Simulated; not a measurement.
# Quasiparticle gap of TaAgO3 (R3c), part 2 of 3

How far does one-shot GW move the HSE06 gap of TaAgO3 (R3c)?

HSE06, then G0W0 on it, plane waves, PAW. Known limits of the many-body steps: finite bands, screening cutoff and k mesh; no spin-orbit coupling in G0W0; d shells not analysed.

So far. Step 2 (The starting point: HSE06): Over mesh and listed points the gap is 3.422 eV, from k = (0.167, 0.167, -0.333) to k = (0.000, -0.500, -0.500). The least direct gap found is 3.532 eV, at k = (0.000, -0.500, -0.500). On the 4×4×4 mesh alone the same run gives 3.443 eV, so that mesh misses an edge of HSE06: 3.443 − 3.422 = +0.021 eV.

In doubt: masses and optical values from hybrid runs of this build are listed as unsure, which bears on the screening that GW takes from such a start; one-shot GW on d or f shells is unsure, so the values of those runs are not to be relied on.

### 3. The quasiparticle correction

G0W0 replaces the xc potential by a self-energy built once from the orbitals of the start. Levels are corrected in the window of bands that the input names, at points of the mesh.

This step: G0W0 on HSE06, plane waves, PAW.

Contents of input.yaml:

```yaml
crystal:
  lattice:
    - [2.76405, 1.5958250116, 4.5719666667]
    - [-2.76405, 1.5958250116, 4.5719666667]
    - [0.0, -3.1916500231, 4.5719666667]
  atoms:
    - { symbol: Ta, position: [-0.0026385787, -0.0026385787, -0.0026385787] }
    - { symbol: Ta, position: [0.4973614213, 0.4973614213, 0.4973614213] }
    - { symbol: Ag, position: [0.249001027, 0.249001027, 0.249001027] }
    - { symbol: Ag, position: [0.749001027, 0.749001027, 0.749001027] }
    - { symbol: O, position: [0.8177770211, 0.6856263691, 0.2524341615] }
    - { symbol: O, position: [0.2524341615, 0.8177770211, 0.6856263691] }
    - { symbol: O, position: [0.6856263691, 0.2524341615, 0.8177770211] }
    - { symbol: O, position: [0.7524341615, 0.1856263691, 0.3177770211] }
    - { symbol: O, position: [0.1856263691, 0.3177770211, 0.7524341615] }
    - { symbol: O, position: [0.3177770211, 0.7524341615, 0.1856263691] }
kpoints:
  mp_grid: { grid: [4, 4, 4] }
hamiltonian:
  xc: hse06
  pseudopotentials: { kind: paw, source: dft }
scf:
  occupations: { method: fixed }
gw:
  n_empty_bands: 719
  ecut_chi: 190.0
  qp_bands: [v3, c3]
  qp_kpoints: band_edges
  screening: { model: contour_deformation }
```

Command:

```
$ dft run input.yaml --threads 4 --pin off --max-ram 138240MiB --backend cuda --events-out ev --progress --plain --runs-dir out --devices 1 --max-vram 26GiB
```

Numbers of over 12 decimals in the logs are rounded to 6 here.

The program printed:

```text
GPUs: using 1 of 1 available (devices: 1).
[...]
GPU FFT provider: cuFFT
GPU libraries: cuBLAS 13.8.2, cuFFT 12.4.0, cuSOLVER 12.3.4
Crystal: 10 atoms, lattice volume = 121.000 Å³
Basis set: ecut = 930 eV, 7793 PW (Γ)
Bands: 77, of which v1, the nominal top of the filled ones, is band 64 counted from 1 (63 counted from 0)
Symmetry: 6 space group operations
[...]
k-points: 13 of 64 (time reversal used)
[...]
GPU buffer pool allocated for 262144 grid points (all kernels)
[...]
SCF iter   1: F=—  HF=-52184.817574 eV  |F-HF|=—  |Δ(HF+E_count)|=         —  Δρ=6.95e-2  dr2=3.68e0  ethr=1.00e-1  ⟨swp⟩=5.2  Hψ=2796  notcnv=0
[...]
SCF iter   6: F=-52183.868111 eV  HF=-52183.868110 eV  |F-HF|=1.70e-6  |Δ(HF+E_count)|=   5.77e-4  Δρ=7.79e-4  dr2=3.93e-4  ethr=2.39e-6  ⟨swp⟩=3.0  Hψ=2773  notcnv=0
SCF 1 stopped early in 6 iterations: F = -52183.868111 eV  dr2 = 3.93e-4
[...]
GPU FFT provider: cuFFT
GPU libraries: cuBLAS 13.8.2, cuFFT 12.4.0, cuSOLVER 12.3.4
[...]
GPU buffer pool allocated for 262144 grid points (all kernels)
[...]
Frozen-core exchange: fock
SCF iter   1: F=—  HF=-52190.251872 eV  |F-HF|=—  |Δ(HF+E_count)|=         —  Δρ=1.62e-2  dr2=4.01e-1  ethr=3.07e-6  ⟨swp⟩=6.5  Hψ=4666  notcnv=0
[...]
SCF iter   8: F=-52190.106503 eV  HF=-52190.106503 eV  |F-HF|=7.24e-7  |Δ(HF+E_count)|=   2.09e-5  Δρ=2.89e-5  dr2=4.02e-6  ethr=1.65e-8  ⟨swp⟩=3.0  Hψ=2900  notcnv=0
SCF 2 stopped early in 8 iterations: F = -52190.106503 eV  dr2 = 4.02e-6
hybrid outer 1: dexx = +6.330e-2 eV, tail = 5.11e-3 eV
GPU FFT provider: cuFFT
GPU libraries: cuBLAS 13.8.2, cuFFT 12.4.0, cuSOLVER 12.3.4
GPU buffer pool allocated for 262144 grid points (all kernels)
[...]
Frozen-core exchange: fock
SCF iter   1: F=—  HF=-52190.104316 eV  |F-HF|=—  |Δ(HF+E_count)|=         —  Δρ=1.49e-4  dr2=2.01e-5  ethr=2.00e-5  ⟨swp⟩=2.0  Hψ=2210  notcnv=0
[...]
SCF iter   5: F=-52190.104317 eV  HF=-52190.104317 eV  |F-HF|=1.83e-9  |Δ(HF+E_count)|=   6.77e-8  Δρ=1.19e-6  dr2=2.81e-9  ethr=6.14e-11  ⟨swp⟩=3.0  Hψ=2990  notcnv=0
SCF 3 converged in 5 iterations: F = -52190.104317 eV  dr2 = 2.81e-9
[...]
NSCF: frozen V_eff on 13 k-points
Exchange-term sweep: 0 of 13 (spin, k) points
Exchange-term sweep: 1 of 13 (spin, k) points
Exchange-term sweep: 2 of 13 (spin, k) points
Exchange-term sweep: 3 of 13 (spin, k) points
Exchange-term sweep: 4 of 13 (spin, k) points
Exchange-term sweep: 5 of 13 (spin, k) points
Exchange-term sweep: 6 of 13 (spin, k) points
Exchange-term sweep: 7 of 13 (spin, k) points
Exchange-term sweep: 8 of 13 (spin, k) points
Exchange-term sweep: 9 of 13 (spin, k) points
Exchange-term sweep: 10 of 13 (spin, k) points
Exchange-term sweep: 11 of 13 (spin, k) points
Exchange-term sweep: 12 of 13 (spin, k) points
Exchange-term sweep: 13 of 13 (spin, k) points
G₀W₀ screening: q 1/13
[... further progress lines ...]
[...]
Free energy (F): -52190.104316 eV
Frozen-core exchange: fock
[...]
Internal energy: -52190.104316 eV  (E = F + TS)
E sigma→0 (E₀):  -52190.104316 eV
Fermi energy:    12.212098 eV
[...]
--- Band table (eV; the first three rows and the last of 13) ---
  k-point 0: bands = [... 60 lower, 11.4797, 11.6516, 12.1293, 12.1293, 15.8175, 15.8443, 15.8443, 16.3871, ... 2 higher]
  k-point 1: bands = [... 60 lower, 11.5061, 11.9318, 12.0068, 12.1573, 16.3123, 16.4250, 16.5369, 17.5177, ... 2 higher]
  k-point 2: bands = [... 60 lower, 11.8837, 11.8837, 12.1635, 12.1635, 17.3635, 17.3635, 17.8049, 17.8049, ... 2 higher]
  k-point 12: bands = [... 60 lower, 11.9266, 11.9266, 11.9266, 11.9266, 17.2976, 17.2976, 18.0522, 18.0522, ... 2 higher]
  guard bands above this table: 7 of the run's 77 bands. The solve was not asked for them (output.publish_guard_bands: true or output.eigenvalues: true publishes all)
--- G₀W₀: contour deformation, 6 samples at zero and on the imaginary axis and 2 off it, 64 q-points, 719 empty bands' worth ---
  eigenvalues of the whole cell's RPA ε∞ on this k-mesh (on a slab, of 1 + 4πα/V) = 4.6373, 4.7336, 4.7336; static W/v taken at q = 0 is 0.212698
  bands read: the sum over 783 bands ends inside a degenerate multiplet in 3 slots, whose members it reads at an even weight; the widest, k=12: bands 783 to 786 (counted from 1) at 1/4 each
  gw.qp_kpoints: band_edges: 13 of 13 stored k-points solved, in 1 pass; an edge of the gap read off the rows below is read off those points alone
    ik  band        ε_KS         Σx   Σc(E_QP)       V_xc       Z   E_QP_lin       E_QP  E_QP is
     0    62     11.6516   -29.1930     4.0691   -24.9901  0.7787    11.5176    11.5179  root
     0    63     12.1293   -29.3824     4.1505   -25.2202  0.7747    12.1176    12.1176  root
     0    64     12.1293   -29.3824     4.1505   -25.2202  0.7747    12.1176    12.1176  root
     0    65     15.8175   -13.1225    -4.5714   -17.9430  0.8216    16.0671    16.0666  root
     0    66     15.8443   -13.5599    -4.6107   -18.4308  0.8199    16.1051    16.1045  root
     0    67     15.8443   -13.5599    -4.6107   -18.4308  0.8199    16.1051    16.1045  root
     1    62     11.9318   -29.8788     4.1243   -25.6685  0.7782    11.8457    11.8459  root
     1    63     12.0068   -30.2667     4.1646   -26.0227  0.7784    11.9273    11.9274  root
     1    64     12.1573   -30.5842     4.1856   -26.3346  0.7787    12.0933    12.0934  root
     1    65     16.3123   -12.7251    -4.6270   -17.5964  0.8197    16.5571    16.5566  root
     1    66     16.4250   -13.5027    -4.6613   -18.4389  0.8145    16.7006    16.6999  root
     1    67     16.5369   -13.7445    -4.6447   -18.6815  0.8112    16.8300    16.8292  root
     2    62     11.8837   -31.2834     4.2010   -26.9488  0.7814    11.7498    11.7501  root
     2    63     12.1635   -31.7855     4.1804   -27.4700  0.7839    12.0282    12.0284  root
     2    64     12.1635   -31.7855     4.1804   -27.4700  0.7839    12.0282    12.0284  root
     2    65     17.3635   -12.2854    -4.9812   -17.4937  0.8120    17.5912    17.5906  root
     2    66     17.3635   -12.2854    -4.9812   -17.4937  0.8120    17.5912    17.5906  root
     2    67     17.8049   -13.9656    -4.9661   -19.2340  0.7969    18.1083    18.1072  root
     3    62     11.9419   -30.9575     4.1751   -26.6564  0.7809    11.8157    11.8160  root
     3    63     12.0542   -30.0487     4.1673   -25.8221  0.7775    11.9947    11.9948  root
     3    64     12.0696   -31.1158     4.2017   -26.8153  0.7803    11.9707    11.9709  root
     3    65     15.7601   -13.0773    -4.6580   -17.9891  0.8208    16.0143    16.0138  root
     3    66     16.9658   -14.0436    -4.6437   -18.9913  0.8073    17.2707    17.2698  root
     3    67     17.0727   -14.1110    -4.6469   -19.0742  0.8047    17.3900    17.3890  root
     4    62     11.8955   -31.5636     4.2084   -27.2070  0.7819    11.7470    11.7473  root
     4    63     11.9715   -31.0805     4.1672   -26.7878  0.7814    11.8458    11.8461  root
     4    64     12.1134   -31.8173     4.1998   -27.4809  0.7835    11.9767    11.9770  root
     4    65     16.3697   -13.2808    -4.6857   -18.2449  0.8140    16.6488    16.6481  root
     4    66     17.5463   -13.6724    -4.8233   -18.7960  0.8027    17.8477    17.8467  root
     4    67     17.8858   -14.1517    -4.9078   -19.3773  0.7953    18.2048    18.2036  root
     5    62     11.8765   -31.5169     4.1949   -27.1593  0.7827    11.7135    11.7138  root
     5    63     11.8926   -30.8071     4.2039   -26.4874  0.7794    11.7766    11.7768  root
     5    64     12.1387   -31.3955     4.1812   -27.0997  0.7822    12.0239    12.0241  root
     5    65     16.9242   -13.7780    -4.6964   -18.7786  0.8069    17.2293    17.2283  root
     5    66     17.0408   -14.1517    -4.6619   -19.1298  0.8048    17.3580    17.3570  root
     5    67     17.5426   -12.9274    -4.8526   -18.0398  0.8077    17.8031    17.8024  root
     6    62     11.9887   -31.2223     4.1721   -26.9249  0.7815    11.8632    11.8634  root
     6    63     12.1128   -32.3077     4.2091   -27.9383  0.7851    11.9522    11.9525  root
     6    64     12.1236   -31.9278     4.1833   -27.6036  0.7841    11.9825    11.9828  root
     6    65     15.6684   -12.6603    -4.7059   -17.6143  0.8217    15.9171    15.9165  root
[...]
11    62     11.7833   -32.4527     4.2274   -28.0277  0.7847    11.5852    11.5857  root
    11    63     12.0067   -31.7554     4.1941   -27.4146  0.7830    11.8598    11.8601  root
    11    64     12.0067   -31.7554     4.1941   -27.4146  0.7830    11.8598    11.8601  root
    11    65     16.9357   -13.8871    -4.6827   -18.8846  0.8055    17.2515    17.2505  root
    11    66     16.9357   -13.8871    -4.6827   -18.8846  0.8055    17.2515    17.2505  root
    11    67     18.0504   -14.5346    -4.9400   -19.8166  0.7920    18.3939    18.3924  root
    12    62     11.9266   -31.3105     4.2352   -26.9624  0.7805    11.8136    11.8138  root
    12    63     11.9266   -31.3105     4.2352   -26.9624  0.7805    11.8136    11.8138  root
    12    64     11.9266   -31.3105     4.2352   -26.9624  0.7805    11.8136    11.8138  root
    12    65     17.2976   -11.8343    -4.9423   -16.9836  0.8143    17.5050    17.5045  root
    12    66     17.2976   -11.8343    -4.9423   -16.9836  0.8143    17.5050    17.5045  root
    12    67     18.0522   -14.4668    -5.0251   -19.8078  0.7911    18.3693    18.3680  root
```

Run time: 5.3 min. Hardware: 1 × NVIDIA H100 80GB HBM3 (shared by 3 runs) with 4 threads of AMD EPYC 7R13 (Zen 3), shared host; peak memory 5 GiB.

This step gave:

```
bands summed                                    : 783
RPA ε∞ on this mesh (eigenvalues)               : 4.637, 4.734, 4.734
plane waves in the screening matrix             : 725
q-points in the mesh                            : 64
G0W0 gap over the corrected points              : 3.799 eV
k of the valence top                            : 0, 0, 0
k of the conduction bottom                      : 0, -0.5, -0.5
starting gap on the mesh                        : 3.456 eV
Z at the valence top                            : 0.7747
Z at the conduction bottom                      : 0.8217
least direct G0W0 gap over the corrected points : 3.934 eV
```

Over all 13 irreducible mesh points the G0W0 gap is 3.799 eV, from k = Γ to k = (0.000, -0.500, -0.500). The HSE06 gap of this run on the mesh is 3.456 eV. Other states bound it: the two that bound the G0W0 gap lie 3.539 eV apart in HSE06, so state for state the correction is 3.799 − 3.539 = +0.260 eV, while gap against gap it is 3.799 − 3.456 = +0.343 eV. The start of this run differs from the step before in files (soft_1 PAW and hard PAW) and plane-wave cutoff (420 eV and 930 eV).

Labels follow the order of the start: v1 is the top filled band, c1 the lowest empty one; levels that stay degenerate share a row, the window can cut a multiplet, doubted levels are not marked in this list, bands outside the window were not corrected, and the list may be a part of the corrected levels. The levels before and after the correction (eV, zero at the valence-band top of each column):

```tsv
	conduction bottom	valence top
HSE06	3.46	0.00
G0W0	3.80	0.00
```

```tsv
	level	occupation	energy (eV)
HSE06	Γ v3	2	-0.561
HSE06	Γ v2-v1	2	-0.083
HSE06	Γ c1	0	3.605
HSE06	Γ c2-c3	0	3.632
HSE06	(0 -0.5 -0.5) v3	2	-0.223
HSE06	(0 -0.5 -0.5) v2	2	-0.099
HSE06	(0 -0.5 -0.5) v1	2	-0.088
HSE06	(0 -0.5 -0.5) c1	0	3.456
HSE06	(0 -0.5 -0.5) c2	0	5.386
HSE06	(0 -0.5 -0.5) c3	0	5.784
G0W0	Γ v3	2	-0.600
G0W0	Γ v2-v1	2	0.000
G0W0	Γ c1	0	3.949
G0W0	Γ c2-c3	0	3.987
G0W0	(0 -0.5 -0.5) v3	2	-0.254
G0W0	(0 -0.5 -0.5) v2	2	-0.165
G0W0	(0 -0.5 -0.5) v1	2	-0.135
G0W0	(0 -0.5 -0.5) c1	0	3.799
G0W0	(0 -0.5 -0.5) c2	0	5.822
G0W0	(0 -0.5 -0.5) c3	0	6.230
```

The parts of the quasiparticle energy for the two states that bound the G0W0 gap, in eV on the run's own scale (QP = start + Σx + Σc − Vxc, with Σc at the quasiparticle energy):

```tsv
edge	k	band	start	Σx	Σc	Vxc	Z	QP
valence top	Γ	63	12.129	−29.382	4.151	−25.220	0.775	12.118
conduction bottom	(0.000, -0.500, -0.500)	65	15.668	−12.660	−4.706	−17.614	0.822	15.916
```

For a hybrid start, Vxc holds its share of exact exchange.

(Part 2 of 3 ends here.)

[Paths, hosts, dates, memory and timing lines, banners, echoed tables and standing remarks are left out of the program output.]

[Logs are printed without paths, hosts, clocks, repeated set-up lines and the standing remarks that a program may print on its own settings, such as how far it seeks lower states.]

[Runs of the session that timed out or met a known fault of the program may be left out.]

[Cells called generated may have been cut or substituted from an entry of the Crystallography Open Database or the Materials Project.]

[Hosts, paths, dates, database ids (printed as entryN), source tags and the programs' standing remarks are cut or masked in the printed files.]

[Where an RPA ε∞ is given, it is that of the G0W0 mesh and is not shown converged in it. Names of k-points follow the symmetry that the program found, which can be lower than the space group named. Band edges on a path are those of the sampled points; other points can move an edge, and change direct to indirect where valleys lie close.]

[Hybrid gaps are those of their k-mesh and are not shown converged in it.]
